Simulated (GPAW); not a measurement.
# Cost against accuracy in the optics of KCl (Sylvite)

How far do the settings move the optical read-outs of KCl (Sylvite)?

Main program and level: GPAW 26.7.0; DFT, LDA, plane-wave PAW (GPAW data sets), scalar-relativistic, RPA, optical limit.

This is a report of a sequence of runs, with most program output left out.

### 1. Starting point

The structure is cubic, space group Fm-3m (No. 225). The conventional cell has a = 6.293 Å, b = 6.293 Å, c = 6.293 Å, α = 90.00°, β = 90.00°, γ = 90.00°. Nearest to K lie 6 Cl at 3.15 Å. Nearest to Cl lie 6 K at 3.15 Å. Farther neighbours and most contacts between anions are not listed.

As a file:

```cif
data_structure
_symmetry_space_group_name_H-M 'Fm-3m'
_symmetry_Int_Tables_number 225
_cell_length_a 6.2929
_cell_length_b 6.2929
_cell_length_c 6.2929
_cell_angle_alpha 90.000
_cell_angle_beta 90.000
_cell_angle_gamma 90.000
_cell_volume 249.21
loop_
_atom_site_label
_atom_site_type_symbol
_atom_site_symmetry_multiplicity
_atom_site_Wyckoff_symbol
_atom_site_fract_x
_atom_site_fract_y
_atom_site_fract_z
_atom_site_occupancy
K1 K 4 a 0.00000 0.00000 0.00000 1
Cl1 Cl 4 b 0.50000 0.00000 0.00000 1
```

### 2. Ground state

The self-consistent density comes first; it also tells whether there is a gap, which decides the occupations and the need for a Drude term.

This step: DFT, LDA, plane-wave PAW (GPAW data sets), scalar-relativistic, ground state (GPAW 26.7.0).

gs.py reads:

```python
from ase import Atoms
from ase.dft.bandgap import bandgap
from gpaw import GPAW, PW, FermiDirac

atoms = Atoms(['K', 'Cl'],
              cell=[[0.000000000000, 3.146470000000, 3.146470000000],
                    [3.146470000000, 0.000000000000, 3.146470000000],
                    [3.146470000000, 3.146470000000, 0.000000000000]],
              scaled_positions=[[0.000000000000, 0.000000000000, 0.000000000000],
                                [0.500000000000, 0.500000000000, 0.500000000000]],
              pbc=[True, True, True])
atoms.calc = GPAW(mode=PW(450), xc='LDA', kpts={'size': (6, 6, 6), 'gamma': True},
                  occupations=FermiDirac(0.05), maxiter=150, txt='gs.txt')
print('energy (eV)', atoms.get_potential_energy())
print('Fermi level (eV)', atoms.calc.get_fermi_level())
print('valence electrons', atoms.calc.get_number_of_electrons())
print('gap (eV)', bandgap(atoms.calc, output=None)[0])
print('direct gap (eV)', bandgap(atoms.calc, direct=True, output=None)[0])
atoms.calc.write('gs.gpw')
```

Command:

```
> OMP_NUM_THREADS=1 python gs.py
```

Wall time 4.2 s (1 thread of Arm Neoverse V2, shared host); peak memory 0.13 GiB.

This step gave:

- energy: -7.542 eV
- Fermi energy: 1.355 eV
- gap on the k-mesh: 4.749 eV
- direct gap on the mesh: 4.749 eV
- electrons: 16

There is a gap, 4.75 eV on this mesh (points off the mesh can give less), so no carriers' term is needed.

### 3. Bands for the response

The response needs many more empty bands than the density does.

This step: DFT, LDA, plane-wave PAW (GPAW data sets), scalar-relativistic, bands at fixed density (GPAW 26.7.0).

nscf.py reads:

```python
from ase.dft.bandgap import bandgap
from gpaw import GPAW, FermiDirac

calc = GPAW('gs.gpw').fixed_density(kpts={'size': (11, 11, 11), 'gamma': True}, nbands=45, convergence={'bands': 39},
                                    occupations=FermiDirac(0.001), txt='nscf.txt')
print('gap (eV)', bandgap(calc, output=None)[0])
print('direct gap (eV)', bandgap(calc, direct=True, output=None)[0])
print('top band over the Fermi level (eV)', min(calc.get_eigenvalues(kpt=k)[38] for k in range(len(calc.get_ibz_k_points()))) - calc.get_fermi_level())
calc.write('full.gpw', mode='all')
```

Command:

```
> OMP_NUM_THREADS=1 python nscf.py
```

Elapsed: 98 s, on 1 thread; peak memory 0.21 GiB.

### 4. Dielectric function, RPA

Transitions between filled and empty bands, summed over the zone, give the optical response, so mesh, band count and broadening shape it.

The induced potential is part of this response.

This step: DFT, LDA, plane-wave PAW (GPAW data sets), scalar-relativistic, RPA, optical limit (GPAW 26.7.0).

df.py reads:

```python
from gpaw.response.df import DielectricFunction

df = DielectricFunction('full.gpw', frequencies={'type': 'nonlinear', 'domega0': 0.03, 'omega2': 8},
                        ecut=50,
                        eta=0.1,
                        nbands=39,
                        txt='df.txt')
for direction in ['x']:
    df.get_dielectric_function(xc='RPA', direction=direction, filename=f'df_{direction}.csv')
```

Command:

```
> OMP_NUM_THREADS=1 python df.py
```

It took 10 s on 1 thread; peak memory 0.28 GiB.

Numbers from this step:

- electronic dielectric constant ε∞, mean over x, y and z (by symmetry where fewer were run): 2.272
- main peak of Im epsilon, first axis: 7.714 eV
- centre of weight of the strongest loss peak in the window: 12.73 eV

The Im ε, E ∥ x has structure finer than the step of the table below, so its rows give means over 0.5 eV, whole bins alone (the curve runs from 0 to 19.9 eV). Peaks (eV: height): 7.73: 2.95, 10.66: 2.62, 17.28: 1.40.

Values under the direct gap are tails of Lorentzian lines. Im ε, E ∥ x against photon energy; means over each step:

photon energy (eV), Im ε, E ∥ x and a bar:
```
      0.5       0.00 
      1.0       0.00 
      1.5       0.00 
      2.0       0.01 
      2.5       0.01 
      3.0       0.01 
      3.5       0.02 
      4.0       0.03 
      4.5       0.07 #
      5.0       0.33 ####
      5.5       0.59 #######
      6.0       0.76 #########
      6.5       1.08 #############
      7.0       1.68 ####################
      7.5       2.56 ##############################
      8.0       2.28 ###########################
      8.5       1.63 ###################
      9.0       0.96 ###########
      9.5       1.09 #############
     10.0       2.00 #######################
     10.5       2.45 #############################
     11.0       2.27 ###########################
     11.5       1.62 ###################
     12.0       0.93 ###########
     12.5       0.83 ##########
     13.0       0.77 #########
     13.5       0.73 #########
     14.0       0.47 #####
     14.5       0.22 ###
     15.0       0.23 ###
     15.5       0.39 #####
     16.0       0.70 ########
     16.5       0.82 ##########
     17.0       1.23 ##############
     17.5       1.21 ##############
     18.0       0.78 #########
     18.5       0.71 ########
     19.0       0.70 ########
     19.5       0.77 #########
```

### 5. Long-range kernel, α = 0.2 with scissors of 0.5 eV

The long-range kernel −α/q² adds an attraction of electron and hole with one typed parameter; it suits continuum excitons, not bound series.

This step: DFT, LDA, plane-wave PAW (GPAW data sets), scalar-relativistic, linear-response TDDFT with the long-range kernel, α = 0.2, optical limit (GPAW 26.7.0).

df.py: that of step 4 with these lines changed.

```diff
@@ -6,4 +6,5 @@
                         nbands=39,
+                        eshift=0.5,
                         txt='df.txt')
 for direction in ['x']:
-    df.get_dielectric_function(xc='RPA', direction=direction, filename=f'df_{direction}.csv')
+    df.get_dielectric_function(xc='LR0.2', direction=direction, filename=f'df_{direction}.csv')
```

Command:

```
> OMP_NUM_THREADS=1 python df.py
```

Run time: 10 s. Hardware: 1 thread; peak memory 0.28 GiB.

This step gave:

* electronic dielectric constant ε∞, mean over x, y and z (by symmetry where fewer were run): 2.244
* main peak of Im epsilon, first axis: 8.203 eV
* centre of weight of the strongest loss peak in the window: 13.22 eV

The Im ε has structure finer than the step of the table below, so its rows give means over 1 eV, whole bins alone (the curve runs from 0 to 19.9 eV). Peaks (eV: height): base run 7.7: 2.95, 10.7: 2.62, 17.3: 1.40; long-range kernel, α = 0.2 with scissors of 0.5 eV 8.2: 3.07, 11.1: 2.66, 17.7: 1.39.

The runs together. Table of Im ε by photon energy; means over each step:

```
photon energy (eV)  base run  long-range kernel, α = 0.2 with scissors of 0.5 eV
                 1   0.00308                                             0.00266
                 2   0.00697                                             0.00589
                 3    0.0134                                              0.0107
                 4    0.0314                                              0.0208
                 5     0.325                                               0.116
                 6     0.769                                               0.601
                 7      1.74                                                1.27
                 8      2.29                                                2.49
                 9      1.07                                                1.57
                10      1.90                                                1.27
                11      2.23                                                2.41
                12      1.04                                                1.59
                13     0.776                                               0.803
                14     0.463                                               0.702
                15     0.245                                               0.256
                16     0.657                                               0.419
                17      1.16                                               0.929
                18     0.836                                                1.15
                19     0.705                                               0.723
```

ε∞ goes from 2.27 to 2.24, the main peak goes from 7.71 to 8.20 eV and the centre of weight of the strongest loss peak goes from 12.7 to 13.2 eV, at about the same cost with the bands' step included (this step alone took 10 s, against 10 s). Kernel and scissors change together here, so their effects are mixed.

### 6. Fewer bands

Against step 4, at the same geometry, the band count changes.

How many empty bands does the window need?

This step: DFT, LDA, plane-wave PAW (GPAW data sets), scalar-relativistic, RPA, optical limit (GPAW 26.7.0).

df.py reads:

```python
from gpaw.response.df import DielectricFunction

df = DielectricFunction('full.gpw', frequencies={'type': 'nonlinear', 'domega0': 0.03, 'omega2': 8},
                        ecut=50,
                        eta=0.1,
                        nbands=18,
                        txt='df.txt')
for direction in ['x']:
    df.get_dielectric_function(xc='RPA', direction=direction, filename=f'df_{direction}.csv')
```

Command:

```
> OMP_NUM_THREADS=1 python df.py
```

The job ended after 6 s (1 thread; peak memory 0.27 GiB).

This step gave:

| Quantity | Value |
| --- | --- |
| main peak of Im epsilon, first axis | 7.721 eV |

The runs together. Im ε against photon energy; read off at these points:

```
photon energy (eV)  base run  fewer bands
               0.0         0            0
               1.0   0.00305      0.00308
               2.0   0.00688      0.00694
               3.0    0.0131       0.0132
               4.0    0.0284       0.0286
               5.0     0.441        0.444
               5.5     0.735        0.741
               6.0     0.905        0.914
               7.0      1.62         1.59
               7.7      2.93         2.90
               8.0      2.26         2.26
               9.0     0.938        0.914
              10.0      2.09         1.85
              10.7      2.57         2.47
              11.0      2.27         2.31
              12.0     0.862            -
              13.0     0.740            -
              14.0     0.482            -
              15.0     0.221            -
              16.0     0.687            -
              17.0      1.29            -
              17.3      1.39            -
              18.0     0.772            -
              19.0     0.702            -
```

ε∞ goes from 2.27 to 2.24 and the main peak hardly moves (7.714 to 7.721 eV), at about the same cost with the bands' step included (this step alone took 6 s, against 10 s).

The most distinct maxima of the Im ε (base run) lie at 7.73, 10.66 and 17.28 eV, the highest at 7.73 eV. 

### 7. ALDA kernel

ALDA on top of RPA lets exchange and correlation respond too.

This step: DFT, LDA, plane-wave PAW (GPAW data sets), scalar-relativistic, linear-response TDDFT with the ALDA kernel, optical limit (GPAW 26.7.0).

df.py reads:

```python
from gpaw.response.df import DielectricFunction

df = DielectricFunction('full.gpw', frequencies={'type': 'nonlinear', 'domega0': 0.03, 'omega2': 8},
                        ecut=50,
                        eta=0.1,
                        nbands=39,
                        txt='df.txt')
for direction in ['x']:
    df.get_dielectric_function(xc='ALDA', direction=direction, filename=f'df_{direction}.csv')
```

Command:

```
> OMP_NUM_THREADS=1 python df.py
```

Elapsed: 13 s, on 1 thread; peak memory 0.55 GiB.

This step gave:

* electronic dielectric constant ε∞, mean over x, y and z (by symmetry where fewer were run): 2.432
* main peak of Im epsilon, first axis: 7.347 eV
* centre of weight of the strongest loss peak in the window: 12.11 eV

The Im ε has structure finer than the step of the table below, so its rows give means over 1 eV, whole bins alone (the curve runs from 0 to 19.9 eV). Peaks (eV: height): base run 7.7: 2.95, 10.7: 2.62, 17.3: 1.40; ALDA kernel 7.3: 3.31, 10.1: 3.07, 16.9: 1.61.

The runs together. Im ε against photon energy; means over each step:

```
photon energy (eV)  base run  ALDA kernel
                 1   0.00308      0.00375
                 2   0.00697      0.00855
                 3    0.0134       0.0167
                 4    0.0314       0.0403
                 5     0.325        0.440
                 6     0.769         1.09
                 7      1.74         2.47
                 8      2.29         2.18
                 9      1.07         1.06
                10      1.90         2.48
                11      2.23         2.22
                12      1.04        0.855
                13     0.776        0.724
                14     0.463        0.451
                15     0.245        0.337
                16     0.657         1.00
                17      1.16         1.32
                18     0.836        0.723
                19     0.705        0.756
```

ε∞ goes from 2.27 to 2.43, the main peak goes from 7.71 to 7.35 eV and the centre of weight of the strongest loss peak goes from 12.7 to 12.1 eV, at about the same cost with the bands' step included (this step alone took 13 s, against 10 s).

### 8. The ladder

Times include the step that made the bands; memory is that of the last step alone.

Times are for 1 thread of Arm Neoverse V2, shared host. The runs compared:

```
no.                                                 run  electronic dielectric constant ε∞, mean over x, y and z (by symmetry where fewer were run)  main peak of Im epsilon, first axis (eV)     time  memory (GiB)
  1                            dielectric function, RPA                                                                                       2.272                                     7.714  1.8 min          0.28
  2  long-range kernel, α = 0.2 with scissors of 0.5 eV                                                                                       2.244                                     8.203  1.8 min          0.28
  3                                         fewer bands                                                                                       2.244                                     7.721  1.7 min          0.27
  4                                         ALDA kernel                                                                                       2.432                                     7.347  1.8 min          0.55
```

### 9. Outcome

| Property | Result |
| --- | --- |
| electronic dielectric constant ε∞, mean over x, y and z (by symmetry where fewer were run) (RPA) | 2.27 |
| main peak of Im epsilon, first axis | 7.71 eV |
| centre of weight of the strongest loss peak in the window, first axis | 12.7 eV |

What this shows: ε∞ moves most in “ALDA kernel” (+7 %), “fewer bands” (-1 %) and “long-range kernel, α = 0.2 with scissors of 0.5 eV” (-1 %). On the mesh the gap is 4.75 eV and the least direct gap 4.75 eV. Across the runs of step 8 the electronic dielectric constant ε∞, mean over x, y and z (by symmetry where fewer were run) runs from 2.24 (fewer bands) to 2.43 (ALDA kernel). In the base spectrum excitons and phonon-assisted transitions are missing; LDA gaps are as a rule too small, which pulls the onset down and ε∞ up. Long-range and bootstrap kernels model the attraction of electron and hole only roughly. The sum runs over mesh points, so small or evenly spaced maxima can still be ripples of the mesh.

[Machine, clock and banner lines and Python warnings are left out of the logs.]

[Logs are printed without paths, hosts, clocks, repeated set-up lines and the standing remarks that a program may print on its own settings, such as how far it seeks lower states.]

[Hosts, paths, dates, database ids (printed as entryN), source tags and the programs' standing remarks are cut or masked in the printed files.]
